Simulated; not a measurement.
**O_i (4-fold void) in LiTaO3 (R3c), charge 0**

One charge state (0) of a self-interstitial in LiTaO3 (R3c), run in a cell of 80 host atoms with 1 O put in.

Main program and level: unnamed code; plane-wave PAW DFT, PBEsol; relaxation and single points of a defect supercell.

**1. Starting point**

The cell holds 81 atoms: 16 Li, 16 Ta and 49 O. Cell: a = 10.934 Å, b = 10.934 Å, c = 10.934 Å, α = 56.1°, β = 56.1°, γ = 56.1°. It derives from LiTaO3 (space group R3c). Nearest the centre at fractional (0.372, 0.286, 0.319): O81 at 0.00 Å, Li2 at 1.86 Å, O10 at 1.87 Å, O5 at 1.87 Å, O48 at 1.89 Å, Ta4 at 2.14 Å, O9 at 2.39 Å, O27 at 2.45 Å.

The host's dielectric constants go in as inputs: (5.06, 5.06, 5.17) for the electrons alone, (42.66, 42.66, 37.55) with the ions, from a response run on this crystal (DFPT, PBEsol) at that run's own cell.

The cell's shortest repeat is 10.3 Å.

Spin is on, and the cell's moment is fixed at 2 μB.

**2. Relaxing the atoms, PBEsol**

Each atom starts 0.05 Å or so off its site in a random direction. Forces are taken at one point at (¼, ¼, ¼). The moment is locked at 2 μB to get this spin state; other moments, where tried, are runs of their own.

q0_M2.relax/input.yaml

```yaml
crystal:
  lattice:
    - [5.13920616, 2.96712202, 9.18299694]
    - [-5.13920616, 2.96712202, 9.18299694]
    - [0.0, -5.93424415, 9.18299691]
  atoms:
    - { symbol: Li, position: [0.14120164, 0.14120164, 0.14120164] }
    - { symbol: Li, position: [0.39120164, 0.39120164, 0.39120164] }
    - { symbol: Ta, position: [0.49959563, 0.49959563, 0.49959563] }
    - { symbol: Ta, position: [0.24959563, 0.24959563, 0.24959563] }
    - { symbol: O, position: [0.43227095, 0.30853345, 0.11249782] }
    - { symbol: O, position: [0.18227095, 0.36249782, 0.05853345] }
    - { symbol: O, position: [0.36249782, 0.05853345, 0.18227095] }
    - { symbol: O, position: [0.05853345, 0.18227095, 0.36249782] }
    - { symbol: O, position: [0.11249782, 0.43227095, 0.30853345] }
    - { symbol: O, position: [0.30853345, 0.11249782, 0.43227095] }
    - { symbol: Li, position: [0.14120164, 0.14120164, 0.64120164] }
    - { symbol: Li, position: [0.39120164, 0.39120164, 0.89120164] }
    - { symbol: Ta, position: [0.49959563, 0.49959563, 0.99959563] }
    - { symbol: Ta, position: [0.24959563, 0.24959563, 0.74959563] }
    - { symbol: O, position: [0.43227095, 0.30853345, 0.61249782] }
    - { symbol: O, position: [0.18227095, 0.36249782, 0.55853345] }
    - { symbol: O, position: [0.36249782, 0.05853345, 0.68227095] }
    - { symbol: O, position: [0.05853345, 0.18227095, 0.86249782] }
    - { symbol: O, position: [0.11249782, 0.43227095, 0.80853345] }
    - { symbol: O, position: [0.30853345, 0.11249782, 0.93227095] }
    - { symbol: Li, position: [0.14120164, 0.64120164, 0.14120164] }
    - { symbol: Li, position: [0.39120164, 0.89120164, 0.39120164] }
    - { symbol: Ta, position: [0.49959563, 0.99959563, 0.49959563] }
    - { symbol: Ta, position: [0.24959563, 0.74959563, 0.24959563] }
    - { symbol: O, position: [0.43227095, 0.80853345, 0.11249782] }
    - { symbol: O, position: [0.18227095, 0.86249782, 0.05853345] }
    - { symbol: O, position: [0.36249782, 0.55853345, 0.18227095] }
    - { symbol: O, position: [0.05853345, 0.68227095, 0.36249782] }
    - { symbol: O, position: [0.11249782, 0.93227095, 0.30853345] }
    - { symbol: O, position: [0.30853345, 0.61249782, 0.43227095] }
    - { symbol: Li, position: [0.14120164, 0.64120164, 0.64120164] }
    - { symbol: Li, position: [0.39120164, 0.89120164, 0.89120164] }
    - { symbol: Ta, position: [0.49959563, 0.99959563, 0.99959563] }
    - { symbol: Ta, position: [0.24959563, 0.74959563, 0.74959563] }
    - { symbol: O, position: [0.43227095, 0.80853345, 0.61249782] }
    - { symbol: O, position: [0.18227095, 0.86249782, 0.55853345] }
    - { symbol: O, position: [0.36249782, 0.55853345, 0.68227095] }
    - { symbol: O, position: [0.05853345, 0.68227095, 0.86249782] }
    - { symbol: O, position: [0.11249782, 0.93227095, 0.80853345] }
    - { symbol: O, position: [0.30853345, 0.61249782, 0.93227095] }
    - { symbol: Li, position: [0.64120164, 0.14120164, 0.14120164] }
    - { symbol: Li, position: [0.89120164, 0.39120164, 0.39120164] }
    - { symbol: Ta, position: [0.99959563, 0.49959563, 0.49959563] }
    - { symbol: Ta, position: [0.74959563, 0.24959563, 0.24959563] }
    - { symbol: O, position: [0.93227095, 0.30853345, 0.11249782] }
    - { symbol: O, position: [0.68227095, 0.36249782, 0.05853345] }
    - { symbol: O, position: [0.86249782, 0.05853345, 0.18227095] }
    - { symbol: O, position: [0.55853345, 0.18227095, 0.36249782] }
    - { symbol: O, position: [0.61249782, 0.43227095, 0.30853345] }
    - { symbol: O, position: [0.80853345, 0.11249782, 0.43227095] }
    - { symbol: Li, position: [0.64120164, 0.14120164, 0.64120164] }
    - { symbol: Li, position: [0.89120164, 0.39120164, 0.89120164] }
    - { symbol: Ta, position: [0.99959563, 0.49959563, 0.99959563] }
    - { symbol: Ta, position: [0.74959563, 0.24959563, 0.74959563] }
    - { symbol: O, position: [0.93227095, 0.30853345, 0.61249782] }
    - { symbol: O, position: [0.68227095, 0.36249782, 0.55853345] }
    - { symbol: O, position: [0.86249782, 0.05853345, 0.68227095] }
    - { symbol: O, position: [0.55853345, 0.18227095, 0.86249782] }
    - { symbol: O, position: [0.61249782, 0.43227095, 0.80853345] }
    - { symbol: O, position: [0.80853345, 0.11249782, 0.93227095] }
    - { symbol: Li, position: [0.64120164, 0.64120164, 0.14120164] }
    - { symbol: Li, position: [0.89120164, 0.89120164, 0.39120164] }
    - { symbol: Ta, position: [0.99959563, 0.99959563, 0.49959563] }
    - { symbol: Ta, position: [0.74959563, 0.74959563, 0.24959563] }
    - { symbol: O, position: [0.93227095, 0.80853345, 0.11249782] }
    - { symbol: O, position: [0.68227095, 0.86249782, 0.05853345] }
    - { symbol: O, position: [0.86249782, 0.55853345, 0.18227095] }
    - { symbol: O, position: [0.55853345, 0.68227095, 0.36249782] }
    - { symbol: O, position: [0.61249782, 0.93227095, 0.30853345] }
    - { symbol: O, position: [0.80853345, 0.61249782, 0.43227095] }
    - { symbol: Li, position: [0.64120164, 0.64120164, 0.64120164] }
    - { symbol: Li, position: [0.89120164, 0.89120164, 0.89120164] }
    - { symbol: Ta, position: [0.99959563, 0.99959563, 0.99959563] }
    - { symbol: Ta, position: [0.74959563, 0.74959563, 0.74959563] }
    - { symbol: O, position: [0.93227095, 0.80853345, 0.61249782] }
    - { symbol: O, position: [0.68227095, 0.86249782, 0.55853345] }
    - { symbol: O, position: [0.86249782, 0.55853345, 0.68227095] }
    - { symbol: O, position: [0.55853345, 0.68227095, 0.86249782] }
    - { symbol: O, position: [0.61249782, 0.93227095, 0.80853345] }
    - { symbol: O, position: [0.80853345, 0.61249782, 0.93227095] }
    - { symbol: O, position: [0.37181, 0.285581, 0.319469] }
  host:
    repeats: [2, 2, 2]
    atoms:
      - { symbol: Li, position: [0.28240328, 0.28240328, 0.28240328] }
      - { symbol: Li, position: [0.78240328, 0.78240328, 0.78240328] }
      # ... 8 more atoms of the perfect host
basis:
  ecutwfc: 420
  xc_grid: 2
hamiltonian:
  xc: pbesol
kpoints:
  mp_grid: { grid: [1, 1, 1], shift: [0.25, 0.25, 0.25] }
magnetization:
  spin_polarized: true
  initial_magnetization: 2
  spin_locking: { lock_magnetization: hard }
scf:
  occupations: { method: fixed }
  max_iter: 60
output:
  forces: true
  charged_corrections:
    epsilon: [5.06, 5.06, 5.17]
    static_epsilon: [42.66, 42.66, 37.55]
    defect_position: [0.37181, 0.285581, 0.319469]
relax:
  f_tol: 0.02
  max_steps: 80
  random_displacement: { amplitude: 0.05, seed: 9950 }
checkpoint:
  write: "../q0_M2.relax.run"
  compress: false
  write_wavefunctions: true
  write_every: 100000
```

On the command line:

```console
> dft run input.yaml --threads 4 --pin off --max-ram 14131MiB --backend cpu --events-out ev --progress --plain --runs-dir out
```

Numbers of over 12 decimals in the logs are rounded to 6 here.

The log of the run:

```text
[... repeated set-up lines and file paths are left out, and long positions are rounded to six places ...]
Engine: dft, aarch64-unknown-linux-gnu
Pseudopotentials: kind: paw
Pseudopotential: Li, paw, valence charge 3, recommended cutoff 420 eV (normal), Li.paw
Pseudopotential: Ta, paw, valence charge 13, recommended cutoff 420 eV (normal), Ta.paw
Pseudopotential: O, paw, valence charge 6, recommended cutoff 420 eV (normal), O.paw
Functional definition: PBEsol
  exchange = pbesol_x
  correlation = pbesol_c
Crystal: 81 atoms, lattice volume = 840.170 Å³
Basis set: ecut = 420 eV, 16399 PW (Γ), exchange–correlation on 150×150×150 points (8 copies of the dense FFT grid, shifted against one another)
Bands: 357, of which v1, the nominal top of the filled ones, is band 275 counted from 1 (274 counted from 0)
Symmetry: 1 space group operations
k-points: 1
Non-local potential: Li, projectors of the file, l = 0: 3, l = 1: 2, l = 2: 1
Non-local potential: Ta, projectors of the file, l = 0: 3, l = 1: 2, l = 2: 2, l = 3: 1
Non-local potential: O, projectors of the file, l = 0: 2, l = 1: 2, l = 2: 1
PAW form: soft (Blöchl's): semilocal exchange-correlation on the pseudo side does not see the compensation charge
PAW frozen core: Ta, regenerated for the run's functional, and the local potential with it (the file was generated under x = pbe(κ = 0.804, μ = 0.219515), c = pbe(β = 0.066725))
PAW frozen core: O, regenerated for the run's functional, and the local potential with it (the file was generated under x = pbe(κ = 0.804, μ = 0.219515), c = pbe(β = 0.066725))
PAW one-centre angular grid: Li, 110 points (default); XC on 64 Gauss nodes
PAW one-centre angular grid: Ta, 590 points (default); XC on 64 Gauss nodes
PAW one-centre angular grid: O, 110 points (default); XC on 64 Gauss nodes
Initial density: superposition of atomic densities (chi_scale 0.1, normalization cell, long waves kept (reshape's long-wave potential 0.21 eV rms))
Starting moments: Σ|m| = 2 μB on 81 of 81 sites
Initial wavefunctions: pseudopotential atomic-orbital guess
Functional: x = pbesol(κ = 0.804, μ = 0.123457), c = pbesol(β = 0.046)
SCF iter   1: F=—  HF=-187729.524506 eV  |F-HF|=—  |Δ(HF+E_count)|=         —  Δρ=4.30e-2 (↑3.87e-2 ↓4.30e-2)  dr2=7.58e1  dr2_m=1.10e-1  M=2.000 μB ∫|m|=2.011 μB  β_m=0.30  ethr=3.10e-3  ⟨swp⟩=4.0  Hψ=2158  notcnv=0  defer=156
preconditioner: auto → Resta (q_TF=auto, 2.542 Å⁻¹)  ε∞=4.9  [insulator: Δε(μ)=0.009 eV  Ē_g=12.770 eV  n_scr=234 (ndim 8)  ℏωp=25.3 eV  f_vac=0.000  ε∞_Penn≈4.9]
spin=Collinear: Resta preconditioning applied to the charge; magnetization (m = ρ↑ − ρ↓) channel mixes plain (no charge-response kernel on spin).
SCF iter   2: F=—  HF=-187724.176667 eV  |F-HF|=—  |Δ(HF+E_count)|=    5.35e0  Δρ=3.26e-2 (↑3.26e-2 ↓2.70e-2)  dr2=1.77e1  dr2_m=1.23e0  M=2.000 μB ∫|m|=2.051 μB  β_m=0.31  ethr=3.10e-3  ⟨swp⟩=3.5  Hψ=1141  notcnv=0  defer=157
SCF iter   3: F=—  HF=-187722.335479 eV  |F-HF|=—  |Δ(HF+E_count)|=    1.84e0  Δρ=2.12e-2 (↑2.05e-2 ↓2.12e-2)  dr2=5.94e0  dr2_m=1.28e0  M=2.000 μB ∫|m|=2.057 μB  β_m=0.47  ethr=3.10e-3  ⟨swp⟩=2.5  Hψ=1130  notcnv=0  defer=157
SCF iter   4: F=—  HF=-187722.373758 eV  |F-HF|=—  |Δ(HF+E_count)|=   3.83e-2  Δρ=1.21e-2 (↑9.73e-3 ↓1.21e-2)  dr2=2.78e0  dr2_m=2.22e-1  M=2.000 μB ∫|m|=2.092 μB  β_m=0.55  ethr=1.08e-3  ⟨swp⟩=2.5  Hψ=1135  notcnv=0  defer=157
SCF iter   5: F=—  HF=-187722.264502 eV  |F-HF|=—  |Δ(HF+E_count)|=   1.09e-1  Δρ=5.16e-3 (↑4.37e-3 ↓5.16e-3)  dr2=9.56e-1  dr2_m=1.39e-2  M=2.000 μB ∫|m|=2.188 μB  β_m=0.50  ethr=5.06e-4  ⟨swp⟩=2.5  Hψ=1050  notcnv=0  defer=155
SCF iter   6: F=—  HF=-187722.159295 eV  |F-HF|=—  |Δ(HF+E_count)|=   1.05e-1  Δρ=3.39e-3 (↑3.39e-3 ↓1.70e-3)  dr2=3.06e-1  dr2_m=1.92e-2  M=2.000 μB ∫|m|=2.201 μB  β_m=0.68  ethr=1.74e-4  ⟨swp⟩=2.0  Hψ=952  notcnv=0  defer=157
SCF iter   7: F=—  HF=-187722.143365 eV  |F-HF|=—  |Δ(HF+E_count)|=   1.59e-2  Δρ=1.86e-3 (↑1.86e-3 ↓1.04e-3)  dr2=7.70e-2  dr2_m=6.78e-3  M=2.000 μB ∫|m|=2.183 μB  β_m=0.73  ethr=5.56e-5  ⟨swp⟩=3.0  Hψ=913  notcnv=0  defer=160
SCF iter   8: F=—  HF=-187722.140059 eV  |F-HF|=—  |Δ(HF+E_count)|=   3.31e-3  Δρ=6.12e-4 (↑6.12e-4 ↓5.86e-4)  dr2=6.98e-3  dr2_m=1.21e-3  M=2.000 μB ∫|m|=2.165 μB  β_m=0.77  ethr=1.40e-5  ⟨swp⟩=2.5  Hψ=1132  notcnv=0  defer=160
SCF iter   9: F=—  HF=-187722.140891 eV  |F-HF|=—  |Δ(HF+E_count)|=   8.32e-4  Δρ=3.45e-4 (↑3.45e-4 ↓3.26e-4)  dr2=2.71e-3  dr2_m=3.37e-4  M=2.000 μB ∫|m|=2.160 μB  β_m=0.71  ethr=1.27e-6  ⟨swp⟩=2.0  Hψ=956  notcnv=0  defer=160
SCF iter  10: F=—  HF=-187722.140821 eV  |F-HF|=—  |Δ(HF+E_count)|=   6.95e-5  Δρ=1.38e-4 (↑8.61e-5 ↓1.38e-4)  dr2=3.26e-4  dr2_m=2.54e-5  M=2.000 μB ∫|m|=2.155 μB  β_m=0.70  ethr=4.93e-7  ⟨swp⟩=2.0  Hψ=956  notcnv=0  defer=160
SCF iter  11: F=—  HF=-187722.140808 eV  |F-HF|=—  |Δ(HF+E_count)|=   1.37e-5  Δρ=5.36e-5 (↑4.59e-5 ↓5.36e-5)  dr2=6.38e-5  dr2_m=2.32e-6  M=2.000 μB ∫|m|=2.155 μB  β_m=0.63  ethr=5.93e-8  ⟨swp⟩=2.0  Hψ=954  notcnv=0  defer=160
SCF iter  12: F=-187722.140802 eV  HF=-187722.140803 eV  |F-HF|=9.74e-7  |Δ(HF+E_count)|=   4.79e-6  Δρ=1.86e-5 (↑1.67e-5 ↓1.86e-5)  dr2=7.80e-6  dr2_m=4.60e-7  M=2.000 μB ∫|m|=2.155 μB  ethr=1.82e-9  ⟨swp⟩=2.0  Hψ=2136  notcnv=0
SCF 1 converged in 12 iterations: F = -187722.140802 eV  dr2 = 7.80e-6
  greatest PAW one-centre occupation: 1.000 electrons in one spin orbital (limit 2), on the Li atom at site 1 (counted from 0), in its partial waves of l = 0
relax step   1: F+E_penalty+E_count = -187722.14080183 eV  Δ(F+E_penalty+E_count) = +0.000e0 eV  max|allowed force component| = 5.380e0 eV/Å  Δτ_max = 0.0000 Å  (12 SCF iters, dr2 threshold 1.00e-5 eV, accepted)
[... the SCF cycles and remarks between the steps are left out from here to the last step ...]
relax step   2: F+E_penalty+E_count = -187725.09776400 eV  Δ(F+E_penalty+E_count) = -2.957e0 eV  max|allowed force component| = 1.339e0 eV/Å  Δτ_max = 0.1982 Å  (7 SCF iters, dr2 threshold 1.00e-4 eV, accepted)
relax step   3: F+E_penalty+E_count = -187725.54569475 eV  Δ(F+E_penalty+E_count) = -4.479e-1 eV  max|allowed force component| = 5.568e-1 eV/Å  Δτ_max = 0.2000 Å  (7 SCF iters, dr2 threshold 1.00e-4 eV, accepted)
relax step   4: F+E_penalty+E_count = -187725.60851500 eV  Δ(F+E_penalty+E_count) = -6.282e-2 eV  max|allowed force component| = 2.440e-1 eV/Å  Δτ_max = 0.1076 Å  (8 SCF iters, dr2 threshold 1.94e-5 eV, accepted)
relax step   5: F+E_penalty+E_count = -187725.65243583 eV  Δ(F+E_penalty+E_count) = -4.392e-2 eV  max|allowed force component| = 1.468e-1 eV/Å  Δτ_max = 0.0662 Å  (7 SCF iters, dr2 threshold 1.03e-5 eV, accepted)
relax step   6: F+E_penalty+E_count = -187725.66459653 eV  Δ(F+E_penalty+E_count) = -1.216e-2 eV  max|allowed force component| = 2.840e-1 eV/Å  Δτ_max = 0.0639 Å  (8 SCF iters, dr2 threshold 4.14e-6 eV, accepted)
relax step   7: F+E_penalty+E_count = -187725.66955617 eV  Δ(F+E_penalty+E_count) = -4.960e-3 eV  max|allowed force component| = 3.299e-2 eV/Å  Δτ_max = 0.0221 Å  (5 SCF iters, dr2 threshold 2.92e-5 eV, accepted)
relax step   8: F+E_penalty+E_count = -187725.66956542 eV  Δ(F+E_penalty+E_count) = -9.250e-6 eV  max|allowed force component| = 3.325e-2 eV/Å  Δτ_max = 0.0000 Å  (6 SCF iters, accepted)
SCF iter   1: F=—  HF=-187725.670196 eV  |F-HF|=—  |Δ(HF+E_count)|=         —  Δρ=7.15e-4 (↑4.93e-4 ↓7.15e-4)  dr2=4.89e-3  dr2_m=1.76e-3  M=2.000 μB ∫|m|=2.230 μB  β_m=0.30  ethr=9.62e-6  ⟨swp⟩=5.0  Hψ=1211  notcnv=0  defer=160
SCF iter   2: F=—  HF=-187725.670388 eV  |F-HF|=—  |Δ(HF+E_count)|=   1.92e-4  Δρ=4.83e-4 (↑3.55e-4 ↓4.83e-4)  dr2=1.81e-3  dr2_m=9.04e-4  M=2.000 μB ∫|m|=2.230 μB  β_m=0.54  ethr=8.89e-7  ⟨swp⟩=2.0  Hψ=887  notcnv=0  defer=160
SCF iter   3: F=—  HF=-187725.670865 eV  |F-HF|=—  |Δ(HF+E_count)|=   4.77e-4  Δρ=1.99e-4 (↑1.12e-4 ↓1.99e-4)  dr2=5.83e-4  dr2_m=9.56e-5  M=2.000 μB ∫|m|=2.230 μB  β_m=0.53  ethr=3.30e-7  ⟨swp⟩=2.0  Hψ=954  notcnv=0  defer=152
SCF iter   4: F=—  HF=-187725.670832 eV  |F-HF|=—  |Δ(HF+E_count)|=   3.31e-5  Δρ=3.91e-5 (↑3.16e-5 ↓3.91e-5)  dr2=3.98e-5  dr2_m=1.34e-6  M=2.000 μB ∫|m|=2.230 μB  β_m=0.58  ethr=1.06e-7  ⟨swp⟩=2.0  Hψ=952  notcnv=0  defer=152
SCF iter   5: F=—  HF=-187725.670924 eV  |F-HF|=—  |Δ(HF+E_count)|=   9.23e-5  Δρ=2.31e-5 (↑1.64e-5 ↓2.31e-5)  dr2=1.13e-5  dr2_m=6.05e-7  M=2.000 μB ∫|m|=2.230 μB  β_m=0.64  ethr=7.24e-9  ⟨swp⟩=2.0  Hψ=928  notcnv=0  defer=152
SCF iter   6: F=—  HF=-187725.670924 eV  |F-HF|=—  |Δ(HF+E_count)|=   3.23e-7  Δρ=6.92e-6 (↑5.78e-6 ↓6.92e-6)  dr2=1.20e-6  dr2_m=6.85e-8  M=2.000 μB ∫|m|=2.230 μB  β_m=0.73  ethr=2.06e-9  ⟨swp⟩=2.0  Hψ=1061  notcnv=0  defer=152
SCF iter   7: F=—  HF=-187725.670925 eV  |F-HF|=—  |Δ(HF+E_count)|=   3.65e-7  Δρ=4.99e-6 (↑3.74e-6 ↓4.99e-6)  dr2=5.56e-7  dr2_m=1.73e-8  M=2.000 μB ∫|m|=2.230 μB  β_m=0.66  ethr=2.18e-10  ⟨swp⟩=2.0  Hψ=1075  notcnv=0  defer=152
SCF iter   8: F=-187725.670925 eV  HF=-187725.670925 eV  |F-HF|=2.21e-9  |Δ(HF+E_count)|=   2.92e-8  Δρ=1.14e-6 (↑9.17e-7 ↓1.14e-6)  dr2=2.86e-8  dr2_m=2.47e-9  M=2.000 μB ∫|m|=2.230 μB  ethr=1.82e-11  ⟨swp⟩=2.0  Hψ=2063  notcnv=0
SCF 9 converged in 8 iterations: F = -187725.670925 eV  dr2 = 2.86e-8
relax step   9: F+E_penalty+E_count = -187725.67092465 eV  Δ(F+E_penalty+E_count) = -1.359e-3 eV  max|allowed force component| = 1.575e-2 eV/Å  Δτ_max = 0.0137 Å  (8 SCF iters, accepted)
NSCF: frozen V_eff on 1 k-points
the band table was solved once a step of the walk had ended and its energy, with any forces and stress, was formed, with the checks that follow a solve (3091 applications of the Hamiltonian). They found nothing against the state; [...]
SCF converged after 8 iterations
Stability checked in part: among states of this total moment the steps that led to this state did not find it unstable. No probe was made; neither looks for a lower state of another moment (fixed_total_moment; see scf.lower_state_search)
Magnetization: 2.0000 μB (276.0000 up, 274.0000 down)
Absolute magnetization: 2.2312 μB (∫|ρ↑−ρ↓|, with the PAW one-centre terms)
Spin contamination: 0.0093 ħ² per cell (⟨S²⟩ above its minimum at these occupations)
Per-site moments (μB) at R_I (Å): [(1.3383352410274028e-6, 0.845108), (-0.00225331, 0.783960), (-1.4102928866719363e-5, 0.785917), [... 78 left out ...]
Free energy (F): -187725.670925 eV
Harris-Foulkes:  -187725.670925 eV  (|F-HF|=2.21e-9)
Internal energy: -187725.670925 eV  (E = F + TS)
E sigma→0 (E₀):  -187725.670925 eV
Fermi energy:    8.166258 (↑ 8.016074, ↓ 8.166258) eV
--- Per-component energies (eV) ---
  E_band       = -4655.419849
  E_kinetic    = 14750.615967
  E_local      = -31798.015025  (includes V_loc(G=0)·N_el)
  E_nonlocal   = 2114.053061
  E_hartree    = 11061.443666
  E_xc         = -7206.545142
  E_vxc        = -8055.394475  (∫ρ·V_xc dr)
  E_paw        = -140148.515478  (= ΣΔE_a)
  E_vpaw       = -3789.688706  (= ΣTr[D̂ρ^β])
  E_aug_tail   = 0.123426  (compensation charges beyond the density's cutoff)
  E_ewald      = -36503.978852
  E_core_change = 5.147451  (= ΣΔE_core)
  E_smearing   = -0.000000  (= −TS)
  E_closure    = 0.000000  (closes the sum)
  Σ components = -187725.670925   (vs F -187725.670925, Δ=0.00e0)
--- Forces (eV/Å), atoms counted from 1 ---
  atom   1  Li     0.00074840     0.00227598     0.00290799
  atom   2  Li     0.00028034     0.00046320     0.01574919
  [... 1 atom left out ...]
  atom   4  Ta     0.00994673     0.00493883    -0.01561293
  atom   5  O     -0.00160166     0.00702903     0.00229013
  [... 3 atoms left out ...]
  atom   9  O     -0.00119779     0.00525567     0.01108614
  atom  10  O      0.01052926    -0.00038418    -0.00324936
  [... 5 atoms left out ...]
  atom  16  O      0.00068021    -0.00191577    -0.00199416
  [... 10 atoms left out ...]
  atom  27  O      0.00317985     0.00334345    -0.00133564
  [... 13 atoms left out ...]
  atom  41  Li    -0.00513109    -0.00505040     0.00185278
  [... 6 atoms left out ...]
  atom  48  O      0.00065599    -0.00706807    -0.00788249
  [... 32 atoms left out ...]
  atom  81  O      0.00023642     0.00422144     0.01499210
  max |Σ_I F_I| component: 3.36e-5 eV/Å
--- Band table (eV) ---
  k-point 0 ↑: bands = ["-59.1295", "-59.0797", "-59.0780", "-59.0776", [... 349 left out ...] "18.1796", "18.1811", "18.2452", "18.2594"]
  k-point 0 ↓: bands = ["-59.1513", "-59.0813", "-59.0795", "-59.0791", [... 349 left out ...] "18.1908", "18.2011", "18.2530", "18.2755"]
--- Relaxed structure (9 steps of the walk, 9 accepted, 0 SCFs on fresh bases) ---
  F+E_penalty+E_count = -187725.67092465 eV   max|allowed force component| = 1.575e-2 eV/Å
  atoms:
    - { symbol: Li, position: [0.143939, 0.143419, 0.143854] }
    - { symbol: Li, position: [0.395231, 0.394447, 0.394831] }
    [... 1 atom left out ...]
    - { symbol: Ta, position: [0.253287, 0.253312, 0.253316] }
    - { symbol: O, position: [0.444012, 0.303603, 0.088973] }
    [... 3 atoms left out ...]
    - { symbol: O, position: [0.088597, 0.443655, 0.303856] }
    - { symbol: O, position: [0.303827, 0.088742, 0.444015] }
    [... 5 atoms left out ...]
    - { symbol: O, position: [0.169560, 0.365900, 0.569747] }
    [... 10 atoms left out ...]
    - { symbol: O, position: [0.366275, 0.569079, 0.169693] }
    [... 13 atoms left out ...]
    - { symbol: Li, position: [0.645238, 0.139191, 0.138593] }
    [... 6 atoms left out ...]
    - { symbol: O, position: [0.570279, 0.169010, 0.366096] }
    [... 32 atoms left out ...]
    - { symbol: O, position: [0.326026, 0.325145, 0.326381] }
```

It took 5.2 min on 4 threads of Arm Neoverse V1, shared host; peak memory 3.5 GiB.

[end of part 1 of 2]

[Logs are printed without paths, hosts, clocks, repeated set-up lines and the standing remarks that a program may print on its own settings, such as how far it seeks lower states.]

[Hosts, paths, dates, database ids (printed as entryN), source tags and the programs' standing remarks are cut or masked in the printed files.]

[A defect's name tells the site on which it was built; relaxed atoms can leave that site.]

[For some hosts the program warned that the k-mesh of the response run may be too coarse for force constants and the static dielectric constant; such warnings are not shown here.]
